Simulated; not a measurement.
## YF3 (Pnma): V_F (site 1), q = −1

One charge state (−1) of a vacancy in YF3 (Pnma), run in a cell of 64 host atoms with 1 F taken out.

Program: an electronic-structure code. Level of theory: plane-wave PAW DFT, PBEsol; relaxation and single points of a defect supercell at fixed charge in a uniform background. Results are calculated unless marked as measured.

Most raw output is cut from this account.

## 1. The structure

The cell holds 63 atoms: 16 Y and 47 F. Its edges and angles: a = 9.320 Å, b = 9.320 Å, c = 8.738 Å, α = 90.0°, β = 90.0°, γ = 85.6°. It derives from YF3 (space group Pnma). Nearest the centre at fractional (0.363, 0.387, 0.545): Y37 at 2.28 Å, Y1 at 2.29 Å, Y5 at 2.50 Å, F15 at 2.57 Å, F31 at 2.57 Å, F57 at 2.76 Å, F41 at 2.76 Å, F28 at 2.76 Å. The cell carries charge −1.

Coordinates:

```xyz
63
Lattice="6.3310 6.8394 0.0000 -6.3310 6.8394 0.0000 0.0000 0.0000 8.7381" Properties=species:S:1:pos:R:3 pbc="T T T"
Y    -2.3368    5.1295    4.1010
Y     3.9943    5.1295    4.1010
Y    -0.8287    1.7098    1.9165
Y    -0.8287    8.5492    1.9165
Y     0.8287    5.1295    2.4525
Y     0.8287   11.9689    2.4525
Y    -3.9943    8.5492    0.2680
Y     2.3368    8.5492    0.2680
F     1.0450    2.9878    1.6515
F     1.0450    9.8272    1.6515
F     2.1205    3.8515    3.8360
F     2.1205   10.6909    3.8360
F    -2.1205    7.2712    0.5330
F     4.2105    7.2712    0.5330
F    -1.0450    6.4075    2.7175
F     5.2860    6.4075    2.7175
F    -3.0192    8.5492    2.5753
F     3.3118    8.5492    2.5753
F    -0.1463    5.1295    0.3908
F    -0.1463   11.9689    0.3908
F     0.1463    1.7098    3.9782
F     0.1463    8.5492    3.9782
F    -3.3118    5.1295    1.7937
F     3.0192    5.1295    1.7937
F    -5.2860    7.2712    1.6515
F     1.0450    7.2712    1.6515
F    -4.2105    6.4075    3.8360
F     2.1205    6.4075    3.8360
F    -2.1205    2.9878    0.5330
F    -2.1205    9.8272    0.5330
F    -1.0450    3.8515    2.7175
F    -1.0450   10.6909    2.7175
Y    -2.3368    5.1295    8.4700
Y     3.9943    5.1295    8.4700
Y    -0.8287    1.7098    6.2855
Y    -0.8287    8.5492    6.2855
Y     0.8287    5.1295    6.8216
Y     0.8287   11.9689    6.8216
Y    -3.9943    8.5492    4.6370
Y     2.3368    8.5492    4.6370
F     1.0450    2.9878    6.0206
F     1.0450    9.8272    6.0206
F     2.1205    3.8515    8.2051
F     2.1205   10.6909    8.2051
F    -2.1205    7.2712    4.9020
F     4.2105    7.2712    4.9020
F    -1.0450    6.4075    7.0865
F     5.2860    6.4075    7.0865
F    -3.0192    8.5492    6.9444
F     3.3118    8.5492    6.9444
F    -0.1463   11.9689    4.7598
F     0.1463    1.7098    8.3472
F     0.1463    8.5492    8.3472
F    -3.3118    5.1295    6.1627
F     3.0192    5.1295    6.1627
F    -5.2860    7.2712    6.0206
F     1.0450    7.2712    6.0206
F    -4.2105    6.4075    8.2051
F     2.1205    6.4075    8.2051
F    -2.1205    2.9878    4.9020
F    -2.1205    9.8272    4.9020
F    -1.0450    3.8515    7.0865
F    -1.0450   10.6909    7.0865
```

The host's dielectric constants go in as inputs: (2.82, 2.74, 2.68) for the electrons alone, (10.04, 9.91, 15.72) with the ions, from a response run on this crystal (DFPT, PBEsol) at that run's own cell.

The cell's shortest repeat is 8.7 Å.

## 2. Relaxing the atoms, PBEsol

Each atom starts 0.05 Å or so off its site in a random direction: a symmetric start keeps its symmetry, and would miss off-centre moves and Jahn–Teller distortions. Forces are taken at one point at (¼, ¼, ¼). The cell holds 1 electron more than the neutral one, with a uniform background that keeps it neutral on the whole.

File qm1.relax/input.yaml:

```yaml
crystal:
  lattice:
    - [6.33103595, 6.83936158, 0.0]
    - [-6.33103595, 6.83936158, 0.0]
    - [0.0, 0.0, 4.36903083]
  atoms:
    - { symbol: "Y", position: [0.19045052, 0.55954948, 0.93865484] }
    - { symbol: "Y", position: [0.69045052, 0.05954948, 0.93865484] }
    - { symbol: "Y", position: [0.05954948, 0.19045052, 0.43865484] }
    - { symbol: "Y", position: [0.55954948, 0.69045052, 0.43865484] }
    - { symbol: "Y", position: [0.44045052, 0.30954948, 0.56134516] }
    - { symbol: "Y", position: [0.94045052, 0.80954948, 0.56134516] }
    - { symbol: "Y", position: [0.30954948, 0.94045052, 0.06134516] }
    - { symbol: "Y", position: [0.80954948, 0.44045052, 0.06134516] }
    - { symbol: F, position: [0.30095837, 0.13589913, 0.3780092] }
    - { symbol: F, position: [0.80095837, 0.63589913, 0.3780092] }
    - { symbol: F, position: [0.44904163, 0.11410087, 0.8780092] }
    - { symbol: F, position: [0.94904163, 0.61410087, 0.8780092] }
    - { symbol: F, position: [0.36410087, 0.69904163, 0.1219908] }
    - { symbol: F, position: [0.86410087, 0.19904163, 0.1219908] }
    - { symbol: F, position: [0.38589913, 0.55095837, 0.6219908] }
    - { symbol: F, position: [0.88589913, 0.05095837, 0.6219908] }
    - { symbol: F, position: [0.38655222, 0.86344778, 0.58945129] }
    - { symbol: F, position: [0.88655222, 0.36344778, 0.58945129] }
    - { symbol: F, position: [0.36344778, 0.38655222, 0.08945129] }
    - { symbol: F, position: [0.86344778, 0.88655222, 0.08945129] }
    - { symbol: F, position: [0.13655222, 0.11344778, 0.91054871] }
    - { symbol: F, position: [0.63655222, 0.61344778, 0.91054871] }
    - { symbol: F, position: [0.11344778, 0.63655222, 0.41054871] }
    - { symbol: F, position: [0.61344778, 0.13655222, 0.41054871] }
    - { symbol: F, position: [0.11410087, 0.94904163, 0.3780092] }
    - { symbol: F, position: [0.61410087, 0.44904163, 0.3780092] }
    - { symbol: F, position: [0.13589913, 0.80095837, 0.8780092] }
    - { symbol: F, position: [0.63589913, 0.30095837, 0.8780092] }
    - { symbol: F, position: [0.05095837, 0.38589913, 0.1219908] }
    - { symbol: F, position: [0.55095837, 0.88589913, 0.1219908] }
    - { symbol: F, position: [0.19904163, 0.36410087, 0.6219908] }
    - { symbol: F, position: [0.69904163, 0.86410087, 0.6219908] }
  supercell: [1, 1, 2]
  defects: [{ vacancy: 50 }]
total_charge: -1
basis:
  ecutwfc: 420
  xc_grid: 2
hamiltonian:
  xc: pbesol
kpoints:
  mp_grid: { grid: [1, 1, 1], shift: [0.25, 0.25, 0.25] }
scf:
  occupations: { method: fixed }
  max_iter: 80
output:
  forces: true
  charged_corrections: { epsilon: [2.82, 2.74, 2.68], static_epsilon: [10.04, 9.91, 15.72] }
relax:
  f_tol: 0.02
  max_steps: 80
  random_displacement: { amplitude: 0.05, seed: 1647 }
checkpoint:
  write: "../qm1.relax.run"
  compress: false
  write_wavefunctions: true
  write_every: 100000
```

Started as:

```bash
$ dft run input.yaml --threads 4 --pin off --max-ram 7536MiB --backend cpu --events-out ev --progress --plain --runs-dir out
```

Wall time 64 s (4 threads of Arm Neoverse V2, shared host); peak memory 1.6 GiB; 4.1 min of CPU time.

Relaxation path:

```csv
step,energy less that of the first step (eV),largest force component (eV/Å)
1,0.0000,1.9779
2,-0.8950,0.8538
3,-1.1942,0.3720
4,-1.2600,0.1420
5,-1.2288,0.3189
6,-1.2714,0.0261
7,-1.2721,0.0173
```

Relaxation step 5 was tried and not accepted.

The atoms that moved most (Å, from the sites as typed, ahead of the random displacement, the mean shift of all atoms taken out):

```csv
atom,dx,dy,dz,length
Y37,-0.034,0.000,-0.182,0.185
F19,-0.123,0.000,0.115,0.169
Y1,0.100,0.000,0.064,0.119
Y5,-0.044,0.000,0.086,0.097
F23,-0.044,0.000,-0.072,0.085
F31,-0.063,-0.031,0.000,0.070
F15,-0.062,0.031,0.001,0.070
F11,0.050,-0.025,-0.006,0.056
```

The largest force component ends at 0.0173 eV/Å, within the tolerance of 0.02 eV/Å. The energy fell by 1.27 eV, counted from the randomly displaced start.

Neighbours of the ideal centre at the end:

```csv
atom,distance (Å)
Y37,2.104
Y1,2.172
Y5,2.407
F31,2.608
F15,2.608
F41,2.800
F57,2.803
F11,2.815
F28,2.816
F62,2.820
F47,2.822
```

## 3. Single point

Defect states can disperse in a cell of this size, so the energy is taken again at a 2×2×2 shifted mesh, on the relaxed structure. This run also reports how far each state near the gap is spread.

The sampling is now a 2×2×2 shifted mesh.

File qm1.point/input.yaml:

```yaml
crystal:
  checkpoint: "../qm1.relax.run"
  host: checkpoint
total_charge: -1
basis:
  ecutwfc: 420
  xc_grid: 2
hamiltonian:
  xc: pbesol
kpoints:
  mp_grid: { grid: [2, 2, 2], shift: [0.5, 0.5, 0.5] }
scf:
  occupations: { method: fermi_dirac, width: 0.01 }
  max_iter: 80
output:
  forces: true
  eigenvalues: true
  charged_corrections:
    epsilon: [2.82, 2.74, 2.68]
    static_epsilon: [10.04, 9.91, 15.72]
    defect_position: [0.363448, 0.386552, 0.544726]
  eigenstates: { localisation: true }
  populations: true
  band_densities: [{ bands: [v1, v1] }, { bands: [c1, c1] }]
  write_density: true
  write_potential: true
  volumetric_format: npy
checkpoint:
  read: "../qm1.relax.run"
  write: "../qm1.point.run"
  compress: false
  write_wavefunctions: false
  write_every: 100000
```

Elapsed: 53 s, on 4 threads; peak memory 4.2 GiB.

Under PBEsol at a 2×2×2 shifted mesh the largest force component on this structure is 0.02 eV/Å.

From eigenstates.tsv, first k-point; energies on the run's zero. The participation number counts the atoms that a state is spread over, of 63; bands count from 0.

```csv
spin,band,energy (eV),occupation,participation,largest share on,share
both,247,5.312,2.00,26.6,F18,0.08
both,248,5.330,2.00,26.5,F20,0.11
both,249,5.348,2.00,25.4,F23,0.09
both,250,5.378,2.00,14.0,F24,0.20
both,251,5.453,2.00,3.8,F19,0.49
both,252,11.634,2.00,7.3,Y37,0.22
both,253,13.151,0.00,7.2,Y37,0.28
both,254,13.406,0.00,25.3,Y7,0.08
both,255,13.417,0.00,24.2,Y37,0.10
both,256,13.464,0.00,28.0,Y38,0.09
both,257,13.479,0.00,23.5,Y6,0.11
```

Under PBEsol at the first k-point of a 2×2×2 shifted mesh, the highest filled state is spread over 7 of 63 atoms, and the lowest empty one, 1.52 eV above it, is spread over 7 of 63 atoms.

Valence electrons by atom (Löwdin), nearest atoms first, with the excess over far atoms of the same element, which can also hold differences between inequivalent host sites (the log counts sites from 0):

```csv
atom,distance from the centre (Å),electrons,excess
Y37,2.10,9.905,0.257
Y1,2.17,9.921,0.273
Y5,2.41,9.937,0.289
F31,2.61,7.411,-0.023
F15,2.61,7.411,-0.023
F41,2.80,7.413,-0.021
F57,2.80,7.413,-0.021
F11,2.81,7.415,-0.019
```

Smooth density of the highest filled band in the ab plane at fractional z = 0.545, through the centre, with atoms of Y and F within 0.45 Å of it.

Values in Å⁻³, 13 rows by 16 columns, each cell a mean:
```
0.00 0.00 0.00 0.00 0.00 0.00 0.00 0.00 0.00 0.00 0.00 0.00 0.00 0.00 0.00 0.00
0.00 0.00 0.00 0.00 0.00 0.00 0.00 0.00 0.00 0.00 0.00 0.00 0.00 0.00 0.00 0.00
0.00 0.00 0.00 0.00 0.00 0.00 0.00 0.00 0.00 0.00 0.00 0.00 0.00 0.00 0.00 0.00
0.00 0.00 0.00 0.00 0.00 0.01 0.00 0.00 0.00 0.00 0.00 0.00 0.00 0.00 0.00 0.00
0.00 0.00 0.00 0.01 0.00 0.00 0.00 0.00 0.00 0.00 0.00 0.00 0.00 0.00 0.00 0.00
0.00 0.00 0.01 0.02 0.01 0.02 0.02 0.01 0.00 0.00 0.00 0.00 0.00 0.00 0.00 0.00
0.00 0.00 0.01 0.02 0.10 0.10 0.07 0.04 0.01 0.00 0.00 0.00 0.00 0.00 0.00 0.00
0.01 0.00 0.00 0.04 0.11 0.14 0.12 0.07 0.02 0.00 0.00 0.00 0.00 0.00 0.00 0.00
0.00 0.00 0.00 0.02 0.06 0.10 0.12 0.08 0.03 0.00 0.00 0.00 0.00 0.00 0.00 0.00
0.00 0.00 0.00 0.01 0.02 0.04 0.05 0.04 0.02 0.00 0.00 0.00 0.00 0.00 0.00 0.00
0.00 0.00 0.00 0.00 0.00 0.01 0.01 0.01 0.00 0.00 0.00 0.00 0.00 0.00 0.00 0.00
0.00 0.00 0.00 0.00 0.00 0.00 0.00 0.00 0.00 0.00 0.00 0.00 0.00 0.00 0.00 0.00
0.00 0.00 0.00 0.00 0.00 0.00 0.00 0.00 0.00 0.00 0.00 0.00 0.00 0.00 0.00 0.00
```
Columns run along a (9.3 Å), rows up along b (9.3 Å). Atoms in or near the plane, at fractional coordinates: Y at (0.31, 0.94), Y at (0.81, 0.44), F at (0.36, 0.70), F at (0.87, 0.20), F at (0.86, 0.89), F at (0.05, 0.39), F at (0.55, 0.88).

Smooth density of the lowest empty band in the ab plane at fractional z = 0.545, through the centre, with atoms of Y and F within 0.45 Å of it.

Values in Å⁻³, 13 rows by 16 columns, each cell a mean:
```
0.00 0.00 0.00 0.00 0.00 0.00 0.00 0.00 0.00 0.00 0.00 0.00 0.00 0.00 0.00 0.00
0.00 0.00 0.00 0.00 0.00 0.00 0.00 0.00 0.00 0.00 0.00 0.00 0.00 0.00 0.00 0.00
0.00 0.00 0.00 0.00 0.00 0.00 0.00 0.00 0.00 0.00 0.00 0.00 0.00 0.00 0.00 0.00
0.00 0.00 0.01 0.00 0.00 0.00 0.00 0.00 0.00 0.00 0.00 0.00 0.00 0.00 0.00 0.00
0.00 0.02 0.04 0.02 0.00 0.00 0.00 0.00 0.00 0.00 0.00 0.00 0.00 0.00 0.00 0.00
0.00 0.02 0.04 0.06 0.06 0.01 0.00 0.00 0.00 0.00 0.00 0.00 0.00 0.00 0.00 0.00
0.00 0.00 0.01 0.11 0.09 0.02 0.00 0.00 0.00 0.00 0.00 0.00 0.00 0.00 0.00 0.00
0.00 0.00 0.00 0.02 0.02 0.01 0.00 0.00 0.00 0.00 0.00 0.00 0.00 0.00 0.00 0.00
0.00 0.00 0.00 0.00 0.00 0.00 0.01 0.02 0.02 0.00 0.00 0.00 0.00 0.00 0.00 0.00
0.00 0.00 0.00 0.00 0.00 0.00 0.01 0.03 0.02 0.01 0.00 0.00 0.00 0.00 0.00 0.00
0.00 0.00 0.00 0.00 0.00 0.00 0.00 0.01 0.01 0.00 0.00 0.00 0.00 0.00 0.00 0.00
0.00 0.00 0.00 0.00 0.00 0.00 0.00 0.00 0.00 0.00 0.00 0.00 0.00 0.00 0.00 0.00
0.00 0.00 0.00 0.00 0.00 0.00 0.00 0.00 0.00 0.00 0.00 0.00 0.00 0.00 0.00 0.00
```
Columns run along a (9.3 Å), rows up along b (9.3 Å). Atoms in or near the plane, at fractional coordinates: Y at (0.31, 0.94), Y at (0.81, 0.44), F at (0.36, 0.70), F at (0.87, 0.20), F at (0.86, 0.89), F at (0.05, 0.39), F at (0.55, 0.88).

Electrostatic potential energy in the ab plane at fractional z = 0.545, through the centre, with atoms of Y and F within 0.45 Å of it. With pseudopotentials it is smooth inside the atoms' cores, unlike the true potential.

Ten even steps from '_' (-38 eV) to '@' (15 eV), each cell a mean:
```
@@@@@@@@%%**..______--##%%%%%%%%%%##**##%%%%%%%%@@@@
@@@@@@@@%%**..______::##%%==..--%%%%%%%%%%==..--%%@@
@@@@@@@@%%##--______==####::__..**@@@@@@%%::____++@@
@@@@@@@@@@%%##++==++##%%%%++::--%%@@@@@@@@++::::##@@
@@@@@@@@@@@@%%%%%%%%%%@@@@@@%%%%@@@@@@@@@@@@%%%%@@@@
@@@@@@@@@@@@@@@@**==++%%@@@@@@@@@@@@@@@@@@@@@@@@@@@@
@@@@@@@@@@@@@@%%--__..**@@@@@@@@@@@@@@@@@@@@@@@@@@@@
@@@@@@%%%%%%%%%%==....**@@@@%%%%@@@@@@@@@@@@@@@@@@@@
@@@@%%##**++**%%##****@@@@@@@@@@%%@@@@@@@@@@@@@@@@@@
@@@@##++::..--**%%@@@@@@@@@@@@@@@@@@@@%%%%%%%%@@@@@@
@@%%##==..__..++%%@@@@@@@@@@@@@@@@@@%%##****##%%@@@@
@@@@%%**::..::**%%@@@@@@@@@@@@@@@@%%##==....--**%%@@
%%##%%##**++**%%@@@@@@@@@@@@@@@@@@%%**..______--##%%
--::==%%%%%%%%@@@@@@@@@@@@@@@@@@@@%%**..______::##%%
..__..##@@@@@@@@@@@@@@@@@@@@@@@@@@%%##==______==####
==::--%%@@@@@@@@@@@@@@@@@@@@@@@@@@@@%%##++==++##%%%%
%%%%%%@@@@@@@@@@@@@@@@@@@@@@@@@@@@@@@@%%%%%%%%%%@@@@
@@@@@@@@@@@@@@@@@@@@@@@@@@@@@@@@@@@@@@@@@@##++**%%@@
@@@@@@@@@@@@@@@@@@@@@@@@@@@@@@@@@@@@@@@@%%--__..**@@
@@%%%%@@@@@@@@@@@@@@@@@@@@@@@@@@%%%%%%%%%%--__..++@@
@@@@@@%%@@@@@@@@@@@@@@@@@@@@@@%%##**++##%%##++++%%@@
@@@@@@@@@@@@%%%%%%%%@@@@@@@@%%##++::::==##%%@@@@@@@@
@@@@@@@@@@%%##****##%%@@@@@@%%##==....::**%%@@@@@@@@
@@@@@@@@%%##==....--**%%@@@@@@%%**==--==##%%@@@@@@@@
```
Columns run along a (9.3 Å; values clipped at the 3rd and 97th percentile), rows up along b (9.3 Å). Atoms in or near the plane, at fractional coordinates: Y at (0.31, 0.94), Y at (0.81, 0.44), F at (0.36, 0.70), F at (0.87, 0.20), F at (0.86, 0.89), F at (0.05, 0.39), F at (0.55, 0.88).

[end of part 1 of 2]

[Logs are printed without paths, hosts, clocks, repeated set-up lines and the standing remarks that a program may print on its own settings, such as how far it seeks lower states.]

[Hosts, paths, dates, database ids (printed as entryN), source tags and the programs' standing remarks are cut or masked in the printed files.]

[A defect's name tells the site on which it was built; relaxed atoms can leave that site.]

[For some hosts the program warned that the k-mesh of the response run may be too coarse for force constants and the static dielectric constant; such warnings are not shown here.]
